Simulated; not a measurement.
# How fast states decay through YCuTe2, part 3 of 3

Aim: the decay constants that govern tunnelling through YCuTe2.

PBE DFT, plane waves, PAW files (the session's first sound run).

So far, decay constant at the filling level, zone centre (Å⁻¹): step 3 (decaying states in the gap, PBE) 0.0838; step 6 (PBE norm-conserving, cutoff 1251.72 eV) 0.0838.

## Step 7: A repeat with changed settings

This step: PBE DFT, plane waves, PAW files; complex bands by layer matching along the plane's normal; changed: output.transmission.e_range = [-0.5, 0.5], output.transmission.de = 0.035.

This run repeats an earlier one, its twin (the complex run, plane (001)), with two settings changed (output.transmission.e_range, output.transmission.de; files written aside). It is meant to test what the energy window and step decide. Where the input is shown as a difference, that is against the step before, not the twin.

Contents of input.yaml:

```yaml
crystal:
  lattice:
    - [4.3582038141, 0.0, 0.0]
    - [2.1791019071, 3.7743152179, 0.0]
    - [0.0, 0.0, 6.9005690017]
  atoms:
    - { symbol: "Y", position: [0.0, 0.0, 0.990561] }
    - { symbol: Cu, position: [0.3333333333, 0.3333333333, 0.365326] }
    - { symbol: Te, position: [0.3333333333, 0.3333333333, 0.745139] }
    - { symbol: Te, position: [0.6666666667, 0.6666666667, 0.264974] }
kpoints:
  mp_grid: { grid: [6, 6, 4] }
scf:
  occupations: { method: fixed }
hamiltonian:
  xc: pbe
output:
  eigenvalues: true
  transmission:
    leads: [[0, 0]]
    kpoints: [[0.0, 0.0], [-0.5, -0.5], [0.5, 0.0]]
    e_range: [-0.5, 0.5]
    de: 0.035
```

Command:

```sh
dft run input.yaml --threads 2 --pin off --max-ram 4096MiB --backend cpu --events-out ev --progress --plain --runs-dir out
```

Numbers of over 12 decimals in the logs are rounded to 6 here.

The log of the run:

```text
[...]
Crystal: 4 atoms, lattice volume = 113.509 Å³
Basis set: ecut = 420 eV, 2249 PW (Γ)
Bands: 38, of which v1, the nominal top of the filled ones, is band 31 counted from 1 (30 counted from 0)
Symmetry: 6 space group operations
[...]
k-points: 24 of 144 (time reversal used)
[...]
SCF iter   1: F=—  HF=-24437.340106 eV  |F-HF|=—  |Δ(HF+E_count)|=         —  Δρ=9.45e-4  dr2=8.11e-4  ethr=1.77e-3  ⟨swp⟩=5.0  Hψ=3066  notcnv=0  defer=106
[...]
SCF iter   7: F=-24437.340867 eV  HF=-24437.340867 eV  |F-HF|=2.50e-9  |Δ(HF+E_count)|=   2.13e-7  Δρ=9.20e-6  dr2=8.57e-8  ethr=1.61e-10  ⟨swp⟩=9.7  Hψ=3183  notcnv=0
SCF 1 converged in 7 iterations: F = -24437.340867 eV  dr2 = 8.57e-8
[...]
transmission: 10 of 30 steps passed
transmission: 20 of 30 steps passed
transmission: 30 of 30 steps passed
Second SCF, for the conductance: iteration 1, dr2 3.276e-7 eV
Second SCF, for the conductance: iteration 2, dr2 1.098e-7 eV
Second SCF, for the conductance: iteration 3, dr2 1.316e-7 eV
Second SCF, for the conductance: iteration 4, dr2 8.379e-9 eV
transmission: 10 of 30 steps passed
transmission: 20 of 30 steps passed
transmission: 30 of 30 steps passed
SCF converged after 7 iterations
Free energy (F): -24437.340867 eV
[...]
Internal energy: -24437.340867 eV  (E = F + TS)
E sigma→0 (E₀):  -24437.340867 eV
Fermi energy:    9.524221 eV
[...]
--- Band table (eV; the first three rows and the last of 24) ---
  k-point 0: bands = [... 27 lower, 7.8039, 9.5035, 9.5035, 9.5242, 10.7807, 11.0246, 11.0246, 11.0342, ... 3 higher]
  k-point 1: bands = [... 27 lower, 7.9220, 8.6381, 9.2487, 9.2487, 10.7343, 10.9964, 10.9964, 11.8185, ... 3 higher]
  k-point 2: bands = [... 27 lower, 8.0822, 8.0822, 8.9741, 8.9741, 10.7113, 10.9688, 10.9688, 12.3394, ... 3 higher]
  k-point 23: bands = [... 27 lower, 7.1946, 7.5051, 7.9043, 8.0643, 11.0945, 11.6122, 11.8309, 13.0450, ... 3 higher]
--- Transmission ---
  basis      : 151 plane waves across, 10 finite elements along
  points     : 3, as listed
  filling    : by a second SCF (4 iterations) under fermi_dirac of width 0.025852 eV on a mesh of 6 x 6 x 27, whose Fermi level is 9.798715 eV
[...]
crystal 0  : Te2Cu1Y1, at the sites [0, 0], period 6.9006 Å: whole cells are its period
[...]
channels       : 0.000000e0 a spin
    conductance    : 7.2463e9 S/m² at 300 K; may be off by some 0.0 % by where its bands' edges are placed
    slowest decay  : 0.0851 /Å at (0.0000, 0.0000)
```

Wall time 4.2 min (2 threads of Arm Neoverse N1, shared host); peak memory 0.66 GiB; 4.8 min of CPU time.

Numbers from this step:

```
free energy                                               : -24437.3409 eV
Fermi energy                                              : 9.524 eV
gap on the k-mesh                                         : 0.5751 eV
level to which the leads are filled                       : 0 eV from the Fermi level
decay constant at the filling level, zone centre          : 0.08512 Å⁻¹
decay constant at the filling level, slowest listed point : 0.0851 Å⁻¹
```

K parallel (0, 0); values up to 1.5 1/Å, a degenerate pair printed once or twice; energies at which all values exceed this have no row. Table of Im kz of the slowest decaying states by energy, zero at the Fermi level of the second SCF:

```
energy (eV)  decay 1 (Å⁻¹)  decay 2 (Å⁻¹)  decay 3 (Å⁻¹)  decay 4 (Å⁻¹)
     -0.774          0.825          0.828           1.04              -
     -0.739          0.824          0.826           1.02              -
     -0.669          0.821          0.822          0.991              -
     -0.634          0.818          0.820          0.977              -
     -0.564          0.814          0.817          0.952              -
     -0.529          0.811          0.816          0.940              -
     -0.494          0.809          0.814          0.928              -
     -0.424          0.805          0.810          0.906              -
     -0.389          0.803          0.808          0.895              -
     -0.319          0.799          0.804          0.874              -
     -0.284         0.0418          0.798          0.802          0.864
     -0.249         0.0285         0.0849          0.796          0.799
     -0.179         0.0540          0.132          0.794          0.794
     -0.144         0.0624          0.148          0.791          0.793
     -0.074         0.0753          0.175          0.785          0.792
     -0.039         0.0805          0.186          0.782          0.791
     -0.004         0.0851          0.196          0.778          0.787
      0.066         0.0928          0.213          0.768          0.770
      0.101         0.0961          0.221          0.758          0.765
      0.171          0.101          0.234          0.739          0.755
      0.206          0.104          0.240          0.729          0.749
```

K parallel (0, 0). The Re kz of states that move upwards by energy, zero at the Fermi level of the second SCF:

```
energy (eV)  channel 1 (Å⁻¹)  channel 2 (Å⁻¹)  channel 3 (Å⁻¹)
     -0.774           -0.370           -0.370           -0.151
     -0.739           -0.342           -0.342           -0.144
     -0.704           -0.318           -0.318           -0.137
     -0.669           -0.296           -0.296           -0.130
     -0.634           -0.275           -0.275           -0.122
     -0.599           -0.255           -0.255           -0.115
     -0.564           -0.236           -0.236           -0.107
     -0.529           -0.216           -0.216          -0.0996
     -0.494           -0.196           -0.196          -0.0915
     -0.459           -0.175           -0.175          -0.0829
     -0.424           -0.153           -0.153          -0.0738
     -0.389           -0.129           -0.129          -0.0638
     -0.354           -0.101           -0.101          -0.0526
     -0.319          -0.0634          -0.0634          -0.0389
     -0.284          -0.0180                -                -
     -0.249                -                -                -
     -0.214                -                -                -
     -0.179                -                -                -
     -0.144                -                -                -
     -0.109                -                -                -
     -0.074                -                -                -
     -0.039                -                -                -
     -0.004                -                -                -
      0.031                -                -                -
      0.066                -                -                -
      0.101                -                -                -
      0.136                -                -                -
      0.171                -                -                -
      0.206                -                -                -
```

K parallel (-0.5, -0.5); values up to 1.5 1/Å, a degenerate pair printed once or twice; energies at which all values exceed this have no row. Table of Im kz of the slowest decaying states by energy, zero at the Fermi level of the second SCF:

```
energy (eV)  decay 1 (Å⁻¹)  decay 2 (Å⁻¹)  decay 3 (Å⁻¹)  decay 4 (Å⁻¹)
     -0.774          0.122          0.301          0.423          0.689
     -0.739          0.127          0.308          0.422          0.678
     -0.704          0.131          0.315          0.422          0.668
     -0.669          0.136          0.321          0.421          0.657
     -0.634          0.140          0.327          0.420          0.647
     -0.564          0.146          0.338          0.417          0.627
     -0.529          0.149          0.343          0.416          0.617
     -0.494          0.152          0.347          0.414          0.607
     -0.459          0.154          0.351          0.413          0.598
     -0.424          0.156          0.356          0.411          0.588
     -0.389          0.158          0.359          0.409          0.578
     -0.354          0.159          0.363          0.407          0.569
     -0.319          0.160          0.366          0.405          0.559
     -0.249          0.161          0.373          0.401          0.540
     -0.214          0.162          0.376          0.398          0.530
     -0.179          0.162          0.378          0.396          0.520
     -0.144          0.161          0.381          0.393          0.510
     -0.109          0.160          0.383          0.390          0.500
     -0.074          0.159          0.385          0.387          0.489
     -0.039          0.157          0.384          0.387          0.478
     -0.004          0.154          0.381          0.389          0.467
      0.066          0.147          0.374          0.392          0.443
      0.101          0.141          0.370          0.394          0.430
      0.136          0.135          0.366          0.395          0.417
      0.171          0.126          0.362          0.396          0.403
      0.206          0.113          0.357          0.387          0.397
```

K parallel (0.5, 0); values up to 1.5 1/Å, a degenerate pair printed once or twice; energies at which all values exceed this have no row. Im kz of the slowest decaying states against energy, zero at the Fermi level of the second SCF:

```
energy (eV)  decay 1 (Å⁻¹)  decay 2 (Å⁻¹)  decay 3 (Å⁻¹)  decay 4 (Å⁻¹)
     -0.774          0.122          0.301          0.423          0.689
     -0.739          0.127          0.308          0.422          0.678
     -0.669          0.136          0.321          0.421          0.657
     -0.634          0.140          0.327          0.420          0.647
     -0.564          0.146          0.338          0.417          0.627
     -0.529          0.149          0.343          0.416          0.617
     -0.494          0.152          0.347          0.414          0.607
     -0.424          0.156          0.356          0.411          0.588
     -0.389          0.158          0.359          0.409          0.578
     -0.319          0.160          0.366          0.405          0.559
     -0.284          0.161          0.370          0.403          0.549
     -0.249          0.161          0.373          0.401          0.540
     -0.179          0.162          0.378          0.396          0.520
     -0.144          0.161          0.381          0.393          0.510
     -0.074          0.159          0.385          0.387          0.489
     -0.039          0.157          0.384          0.387          0.478
     -0.004          0.154          0.381          0.389          0.467
      0.066          0.147          0.374          0.392          0.443
      0.101          0.141          0.370          0.394          0.430
      0.171          0.126          0.362          0.396          0.403
      0.206          0.113          0.357          0.387          0.397
```

The filling level or the zero moved, so the decay constant is read at -0.00 eV here and at +0.26 eV in the twin, and the two can't be compared directly.

## Step 8: Results

```yaml
band_gap: 0.575 eV
least_decay_constant_at_mid_gap_normal_to_001: 0.0838 Å⁻¹
least_decay_constant_on_a_mesh_normal_to_001: 0.0875 Å⁻¹
least_decay_constant_norm_conserving_files: 0.0838 Å⁻¹
```

**Reading.** With PBE, the slowest decay at the wavevectors tried is κ = 0.0838 Å⁻¹, normal to (001). Through such a film the transmission near mid-gap falls as exp(−2κd), a factor of ten every 14 Å. A free electron under a barrier of half the gap would need a mass of 0.093 mₑ to decay at this rate. With norm-conserving files the gap goes from 0.575 to 0.575 eV and the decay constant, over the first 2 listed wavevectors, from 0.0838 to 0.0838 Å⁻¹. A semilocal functional narrows gaps, while spin-orbit coupling, left out here, narrows them in compounds of heavy elements, so the error in κ can go either way.

[Logs are printed without paths, hosts, clocks, repeated set-up lines and the standing remarks that a program may print on its own settings, such as how far it seeks lower states.]

[Hosts, paths, dates, database ids (printed as entryN), source tags and the programs' standing remarks are cut or masked in the printed files.]
